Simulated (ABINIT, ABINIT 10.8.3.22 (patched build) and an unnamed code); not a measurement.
# Excitons of LiCl (Fm-3m) on ever denser meshes

How far does the k mesh set the exciton binding of LiCl (Fm-3m)?

Program: ABINIT 10.8.3.22 (patched build) and the unnamed code. Level of theory: LDA and many-body steps on it, plane waves. Results are calculated unless marked as measured.

The database entry behind the starting cell differs from later determinations by our own check (0.1 to 0.3 % short, probably kX units), so it need not match the best structure at ambient conditions.

**1. The structure**

Symmetry: Fm-3m, No. 225, cubic system. The conventional cell has a = 5.130 Å, b = 5.130 Å, c = 5.130 Å, α = 90.00°, β = 90.00°, γ = 90.00°. Nearest to Li lie 6 Cl at 2.56 Å. Nearest to Cl lie 6 Li at 2.56 Å. Farther neighbours and most contacts between anions are not listed.

The cell and positions come from the Crystallography Open Database and are kept as given unless a step says otherwise.

**2. Empty states on the mesh, 4×4×4 mesh, 55 bands**

This step: ABINIT 10.8.3.22 (patched build); DFT, LDA, plane waves, norm-conserving pseudopotentials.

The sums over transitions need many empty states on a uniform mesh; this step solves for them.

Input file run.abi:

```
acell 3*1.0 Angstrom
rprim 
  0.000000000000 2.564770000000 2.564770000000
  2.564770000000 0.000000000000 2.564770000000
  2.564770000000 2.564770000000 -0.000000000000
ntypat 2
znucl 3 17
natom 2
typat 1 2
xred 
  0.000000000000 0.000000000000 0.000000000000
  0.500000000000 0.500000000000 0.500000000000
pp_dirpath "pseudos"
pseudos "Li.upf, Cl.upf"
ecut 33
ngkpt 4 4 4
nshiftk 1
shiftk 0 0 0
kptopt 1
chksymbreak 0
iscf -2
irdden 1
istwfk *1
nband 55
nbdbuf 4
tolwfr 1e-09
nstep 60
prtvol 0
indata_prefix "in"
outdata_prefix "out"
tmpdata_prefix "tmp"
```

Started as:

```sh
> abinit run.abi > log
```

Numbers of over 12 decimals in the logs are rounded to 6 here.

Log:

```text
.Version 10.8.3.22 of ABINIT. v10.8.2 released Aug 2026.

 Symmetries : space group Fm -3 m (#225); Bravais cF (face-center cubic)
[... echo of the input left out ...]
== DATASET  1 ==================================================================
-   mpi_nproc: 1, omp_nthreads: -1 (-1 if OMP is not activated)

--- !DatasetInfo
iteration_state: {dtset: 1, }
dimensions: {natom: 2, nkpt: 8, mband: 55, nsppol: 1, nspinor: 1, nspden: 1, mpw: 2085, }
cutoff_energies: {ecut:  33.0, pawecutdg:  -1.0, }
[...]
1.67013    1.79402    1.79402    1.79402    2.02579    2.02579    2.02579    2.06867
   2.09653    2.09653    2.09653    2.13303    2.13303    2.13303    2.21098    2.21098
   2.21098    2.25305    2.25305    2.26184    2.26184    2.26184    2.28803
 prteigrs : prtvol=0 or 1, do not print more k-points.

== END DATASET(S) ==============================================================
================================================================================

 -outvars: echo values of variables after computation  --------
            nband          55
             nkpt           8
          spgroup         225
 [... the other variables as echoed above ...]

 Calculation completed.
```

Elapsed: 18 s, on 1 MPI rank of Arm Neoverse V1, shared host; peak memory 0.07 GiB.

Numbers from this step:

| Quantity | Value |
| --- | --- |
| gap | 5.989 eV |
| k of the valence top | 0, 0, 0 |
| k of the conduction bottom | 0, 0, 0 |
| least direct gap | 5.989 eV |
| k points computed | 8 |
| lowest point of the top converged band, above the valence top | 61.2264 eV |

On this mesh the gap is 5.989 eV.

The density comes from a self-consistent run that is not shown.

**3. Screening, 4×4×4 mesh, 51 bands, screening to 119.7 eV**

The RPA dielectric matrix is built and inverted for each q.

This step: RPA screening on LDA, plane waves, norm-conserving pseudopotentials.

Edit run.abi of step 2 so:

```diff
@@ -20,10 +20,11 @@
 chksymbreak 0
-iscf -2
-irdden 1
 istwfk *1
-nband 55
-nbdbuf 4
-tolwfr 1e-09
-nstep 60
-prtvol 0
+occopt 1
+irdwfk 1
+optdriver 3
+nband 51
+ecuteps 4.4
+inclvkb 2
+awtr 1
+symchi 1
 indata_prefix "in"
```

Started as:

```sh
> abinit run.abi > log
```

Log:

```text
.Version 10.8.3.22 of ABINIT. v10.8.2 released Aug 2026.

 Symmetries : space group Fm -3 m (#225); Bravais cF (face-center cubic)
[... echo of the input left out ...]
== DATASET  1 ==================================================================
-   mpi_nproc: 1, omp_nthreads: -1 (-1 if OMP is not activated)

--- !DatasetInfo
iteration_state: {dtset: 1, }
dimensions: {natom: 2, nkpt: 8, mband: 51, nsppol: 1, nspinor: 1, nspden: 1, mpw: 2085, }
cutoff_energies: {ecut:  33.0, pawecutdg:  -1.0, }
[...]
--------------------------------------------------------------------------------
[... chi0 elements left out ...]
 For q-point:  0.000010 0.000020 0.000030
  dielectric constant =   2.9954
  dielectric constant without local fields =   3.5098

  Average fulfillment of the sum rule on Im[epsilon] for q-point    1 :     65.57  [%]
[... wings left out ...]
  q-point number  2        q = ( 0.250000, 0.000000, 0.000000) [r.l.u.]
--------------------------------------------------------------------------------
[... chi0 elements left out ...]
  Average fulfillment of the sum rule on Im[epsilon] for q-point    2 :     76.97  [%]

 [... 6 further q-points ...]
```

Elapsed: 10 s, on 1 MPI rank; peak memory 0.16 GiB.

This step gave:

```yaml
eps_infinity_with_local_fields_on_this_mesh_along_the_program_s_q_direction: 2.995
the_same_without_local_fields: 3.510
plasma_frequency: 20.21 eV
plane_waves_in_the_screening_matrix: 113
```

Local fields lower ε∞ by 15 %. On a Γ-centred mesh this coarse the value itself is usually too large, while a short band sum pulls it down.

**4. Self-energy, 4×4×4 mesh, 51 bands, screening to 119.7 eV**

The self-energy is evaluated for the states that the input lists, and the levels follow from it, in one-shot runs by the linearised quasiparticle equation.

This step: G0W0 on LDA, plane waves, norm-conserving pseudopotentials.

Edit run.abi of step 3 so:

```diff
@@ -23,8 +23,15 @@
 irdwfk 1
-optdriver 3
+optdriver 4
 nband 51
+gwcalctyp 0
+ecutsigx 33
+symsigma 1
+nkptgw 1
+kptgw 
+  0.0000000000 0.0000000000 0.0000000000
+bdgw 
+  3 9
 ecuteps 4.4
-inclvkb 2
-awtr 1
-symchi 1
+irdscr 1
+ppmodel 1
 indata_prefix "in"
```

Started as:

```sh
> abinit run.abi > log
```

Log:

```text
.Version 10.8.3.22 of ABINIT. v10.8.2 released Aug 2026.

 Symmetries : space group Fm -3 m (#225); Bravais cF (face-center cubic)
[... echo of the input left out ...]
== DATASET  1 ==================================================================
-   mpi_nproc: 1, omp_nthreads: -1 (-1 if OMP is not activated)

--- !DatasetInfo
iteration_state: {dtset: 1, }
dimensions: {natom: 2, nkpt: 8, mband: 51, nsppol: 1, nspinor: 1, nspden: 1, mpw: 2085, }
cutoff_energies: {ecut:  33.0, pawecutdg:  -1.0, }
[...]
7  11.664  -9.876  -4.327  -3.599   0.834  -0.199  -8.249   1.626  13.291
        8  11.664  -9.876  -4.327  -3.599   0.834  -0.199  -8.249   1.626  13.291
        9  11.664  -9.876  -4.327  -3.599   0.834  -0.199  -8.249   1.626  13.291

== END DATASET(S) ==============================================================
================================================================================

 -outvars: echo values of variables after computation  --------
           etotal      0.0000000000E+00
            nband          51
             nkpt           8
          spgroup         225
 [... the other variables as echoed above ...]

 Calculation completed.
```

Run time: 3.8 s. Hardware: 1 MPI rank; peak memory 0.17 GiB.

Numbers from this step:

```
G0W0 gap on the points computed              : 8.848 eV
starting gap on the mesh                     : 5.989 eV
k of the valence top                         : 0, 0, 0
k of the conduction bottom                   : 0, 0, 0
least direct G0W0 gap on the computed points : 8.848 eV
```

The gap on the mesh goes from 5.99 eV to 8.85 eV, a correction of +2.86 eV.

The gap opens by 2.859 eV; the next steps shift the empty bands rigidly by 2.859 eV.

**5. Excitons**

Optical absorption needs the electron-hole interaction, solved here in a basis of vertical transitions on the mesh.

This step: Bethe-Salpeter equation on LDA with a scissors shift, plane waves, norm-conserving pseudopotentials.

Edit run.abi of step 4 so:

```diff
@@ -23,15 +23,17 @@
 irdwfk 1
-optdriver 4
-nband 51
-gwcalctyp 0
-ecutsigx 33
-symsigma 1
-nkptgw 1
-kptgw 
-  0.0000000000 0.0000000000 0.0000000000
-bdgw 
-  3 9
-ecuteps 4.4
+optdriver 99
+bs_calctype 1
+mbpt_sciss 2.859 eV
+bs_loband 3
+nband 9
+bs_exchange_term 1
+bs_coulomb_term 11
+bs_coupling 0
+bs_algorithm 1
+bs_freq_mesh 0 15 0.1 eV
+zcut 0.15 eV
+ecuteps 4
+ecutwfn 16.5
+inclvkb 2
 irdscr 1
-ppmodel 1
 indata_prefix "in"
```

Started as:

```sh
> abinit run.abi > log
```

Log:

```text
.Version 10.8.3.22 of ABINIT. v10.8.2 released Aug 2026.

 Symmetries : space group Fm -3 m (#225); Bravais cF (face-center cubic)
[... echo of the input left out ...]
== DATASET  1 ==================================================================
-   mpi_nproc: 1, omp_nthreads: -1 (-1 if OMP is not activated)

--- !DatasetInfo
iteration_state: {dtset: 1, }
dimensions: {natom: 2, nkpt: 8, mband: 9, nsppol: 1, nspinor: 1, nspden: 1, mpw: 742, }
cutoff_energies: {ecut:  16.5, pawecutdg:  -1.0, }
electrons: {nelect:   1.00000000E+01, charge:   0.00000000E+00, occopt:   1.00000000E+00, tsmear:   1.00000000E-02, }

 Exciton: Calculation of dielectric properties by solving the Bethe-Salpeter equation
 in frequency domain and reciprocal space on a transitions basis set.
 Based on a program developed by L. Reining, V. Olevano, F. Sottile,
 S. Albrecht, and G. Onida. Incorporated in ABINIT by M. Giantomassi.

.Using double precision arithmetic ; gwpc =  8

[... cell and pseudopotentials left out ...]
--------------------------------------------------------------------------------

 ==== K-mesh for the wavefunctions ====
 Number of points in the irreducible wedge :     8
[... list of points left out ...]
 Together with 48 symmetry operations and time-reversal symmetry
 yields    64 points in the full Brillouin Zone.

 ==== Q-mesh for the screening function ====
 Number of points in the irreducible wedge :     8
[... list of points left out ...]
 Together with 48 symmetry operations and time-reversal symmetry
 yields    64 points in the full Brillouin Zone.

 vcoul_init : cutoff-mode = AUXILIARY_FUNCTION
 q-points for optical limit:   1
     1)      0.000010    0.000020    0.000030
 setmesh: FFT mesh size selected  =    20x   20x   20
          total number of points  =         8000

 ==== Fundamental parameters for the solution of the Bethe-Salpeter equation: ====
 Algorithm: Direct diagonalization.
 Dimension of the v, W matrices,  npweps  = 89
 Cutoff for the wavefunctions,    npwwfn  = 725
 Number of k-points in the IBZ,   nkibz   = 8
 Highest empty band included,     nband   = 9
 === Spin UP ===
 Number of resonant transitions          768
 Lowest occupied state                   3
 Highest occupied state                  5
 Lowest unoccupied state                 6
 Highest unoccupied state                9
 Minimum frequency [eV]           Emin    =   0.00
 Maximum frequency [eV]           Emax    =  15.00
 Frequency step [eV]              dE      =   0.10
 Lorentzian broadening [eV]       eta     =   0.15
 RPA L0 with KS energies and KS wavefunctions
 Scissors operator energy [eV] =          2.86
 Local fields effects (v term) included
 Excitonic effects (W term) included
 Full W_GG' included
 W is read from an external SCR file
 Resonant-only calculation (Hermitian case)

 Calculating epsilon_Macro(q-->0,w), along the following directions:
 q = (  0.890711  0.000000  0.000000) [r.l.u.]
 q = (  0.000000  0.890711  0.000000) [r.l.u.]
 q = (  0.000000  0.000000  0.890711) [r.l.u.]
 q = (  0.000000  0.771378  0.771378) [r.l.u.]
 q = (  0.771378  0.000000  0.771378) [r.l.u.]
 q = (  0.771378  0.771378  0.000000) [r.l.u.]
 Number of electrons calculated from density =    9.9948; Expected =   10.0000
 average of density, n =  0.043894
 r_s =    1.7586
 omega_plasma =   20.2095 [eV]

. Writing resonant excitonic Hamiltonian on file out_BSR; file size=   0.00 [Gb].
 Direct diagonalization of the resonant excitonic Hamiltonian, Matrix size= 768
. Using LAPACK sequential version.
 Excitonic eigenvalues in eV up to n=   32
   7.67458   7.68700   7.69008   8.28513   8.31286   8.31829   8.40657   8.41857
   8.42002   8.48118   8.48141   8.72054   8.72394   8.77697   8.84288   8.84319
   8.84371   8.84563   8.84912   8.88207   8.88264   8.90407   8.90940   8.90974
   8.91007   8.91068   8.91108   9.79302   9.81193   9.83101   9.83928   9.85635

 First excitonic eigenvalue=    7.67 [eV]
 Last  excitonic eigenvalue=   18.57 [eV]

 GW  direct gap       8.85  0.00 [eV]
 EXC direct gap       7.67  0.00 [eV]
 EXC binding energy   1.17  0.00 [eV]

 Excitonic eigenvalues up to the GW energy gap [eV]
  1 (  7.67  0.00)
  2 (  7.69  0.00)
  3 (  7.69  0.00)
  4 (  8.29  0.00)
  5 (  8.31  0.00)
  6 (  8.32  0.00)
[...]
16 (  8.84  0.00)
 17 (  8.84  0.00)
 18 (  8.85  0.00)

 Macroscopic dielectric function:
 omega [eV] <KS_RPA_nlf>  <GW_RPA_nlf>  <BSE>
   0.0000   3.2482   0.0000   2.7024   0.0000   2.9681   0.0000
   0.1000   3.2485   0.0009   2.7025   0.0004   2.9684   0.0006
   0.2000   3.2494   0.0018   2.7029   0.0007   2.9690   0.0012
   0.3000   3.2509   0.0027   2.7035   0.0011   2.9700   0.0019
   0.4000   3.2530   0.0036   2.7044   0.0015   2.9715   0.0025
   0.5000   3.2557   0.0045   2.7055   0.0019   2.9734   0.0031
   0.6000   3.2590   0.0055   2.7069   0.0022   2.9757   0.0038
   0.7000   3.2630   0.0064   2.7085   0.0026   2.9784   0.0044
   0.8000   3.2676   0.0074   2.7104   0.0030   2.9816   0.0051
   0.9000   3.2728   0.0083   2.7125   0.0034   2.9851   0.0057

 Writing KS-RPA macroscopic dielectric function without local fields to file: out_RPA_NLF_MDF
 Writing GW-RPA macroscopic dielectric function without local fields to file: out_GW_NLF_MDF
 Writing EXC Macroscopic dielectric function to file: out_EXC_MDF

== END DATASET(S) ==============================================================
================================================================================

 -outvars: echo values of variables after computation  --------
           etotal      0.0000000000E+00
            nband           9
             nkpt           8
          spgroup         225
 [... the other variables as echoed above ...]

 Calculation completed.
```

It took 28 s on 1 MPI rank; peak memory 0.07 GiB.

Numbers from this step:

- direct gap of the transition levels: 8.848 eV
- transitions in the window: 768
- first strong exciton (over a fiftieth of the strongest listed): 7.675 eV
- lowest state: 7.675 eV
- binding of the lowest state below the direct gap: 1.173 eV
- Coulomb term of one mesh cell: 1.056 eV

The binding is 1.1 times the screened Coulomb term of one mesh cell (1.06 eV), so it is not shown settled.

The lowest state lies at 7.675 eV, 1.173 eV under the direct gap.

Lines within 3 meV are set at the lowest of them, and the highest group, which the list may cut short, is left out. Exciton lines, with heights relative to the strongest:

```
position (eV)  lines merged  oscillator strength, relative
        7.675             1                             98
        7.687             1                             88
        7.690             1                             85
        8.285             1                            100
        8.313             1                             91
        8.318             1                             88
        8.407             1                            0.0
        8.419             2                            0.5
        8.481             2                             19
        8.720             1                             21
        8.724             1                             21
        8.777             1                             14
```

The ε₂ has structure finer than the step of the table below, so its rows give means over 0.5 eV, whole bins alone (the curve runs from 0 to 15 eV). Peaks (eV: height): BSE 7.70: 9.84, 8.30: 10.6, 9.90: 7.65, 10.40: 6.22, 12.50: 3.51, 14.30: 9.60; no electron-hole interaction 9.90: 6.85, 11.00: 7.76, 11.40: 12.4, 13.40: 7.25, 14.80: 8.03; Kohn-Sham, no shift 7.00: 7.17, 8.10: 7.65, 8.60: 12.9, 10.50: 7.50, 12.00: 7.72.

Mean over the three Cartesian directions of q; broadening 0.15 eV; transition window only. Limits: finite bands, cutoff and mesh; coarse k mesh; exciton not shown settled in the k mesh. ε₂ against photon energy; means over each step:

```
photon energy (eV)      BSE  no electron-hole interaction  Kohn-Sham, no shift
               0.5  0.00315                       0.00186              0.00454
               1.0  0.00643                       0.00380              0.00932
               1.5  0.00995                       0.00580               0.0145
               2.0   0.0139                       0.00793               0.0206
               2.5   0.0185                        0.0103               0.0279
               3.0   0.0240                        0.0129               0.0371
               3.5   0.0309                        0.0160               0.0495
               4.0   0.0400                        0.0196               0.0676
               4.5   0.0524                        0.0240               0.0966
               5.0   0.0707                        0.0294                0.153
               5.5   0.0999                        0.0364                0.346
               6.0    0.153                        0.0458                 1.21
               6.5    0.272                        0.0589                 2.89
               7.0    0.701                        0.0788                 5.05
               7.5     4.93                         0.113                 1.64
               8.0     5.75                         0.185                 4.83
               8.5     6.13                         0.541                 9.03
               9.0     1.76                          1.34                 5.21
               9.5     2.41                          3.89                 3.85
              10.0     5.48                          4.24                 3.95
              10.5     4.22                          1.74                 6.03
              11.0     2.77                          5.96                 3.91
              11.5     2.62                          9.17                 4.95
              12.0     2.53                          4.46                 6.49
              12.5     3.07                          3.82                 2.43
              13.0     2.28                          4.25                0.676
              13.5     3.21                          5.86                0.367
              14.0     5.80                          3.82                0.209
              14.5     6.16                          5.63                0.107
```

(Part 1 of 4 ends here.)

[Paths, hosts, dates, memory and timing lines, banners, echoed tables and standing remarks are left out of the program output.]

[Logs are printed without paths, hosts, clocks, repeated set-up lines and the standing remarks that a program may print on its own settings, such as how far it seeks lower states.]

[Runs of the session that timed out or met a known fault of the program may be left out.]

[Hosts, paths, dates, database ids (printed as entryN), source tags and the programs' standing remarks are cut or masked in the printed files.]

[G0W0 gaps are taken among the corrected bands and points alone; a level outside them can change the order at an edge.]

[Where the unnamed code stands beside ABINIT at settings called matched, ABINIT's density can come from a denser mesh and the files from another edition; pairs whose starting gaps differed by over 0.03 eV were left out, so agreement reads better than it is.]
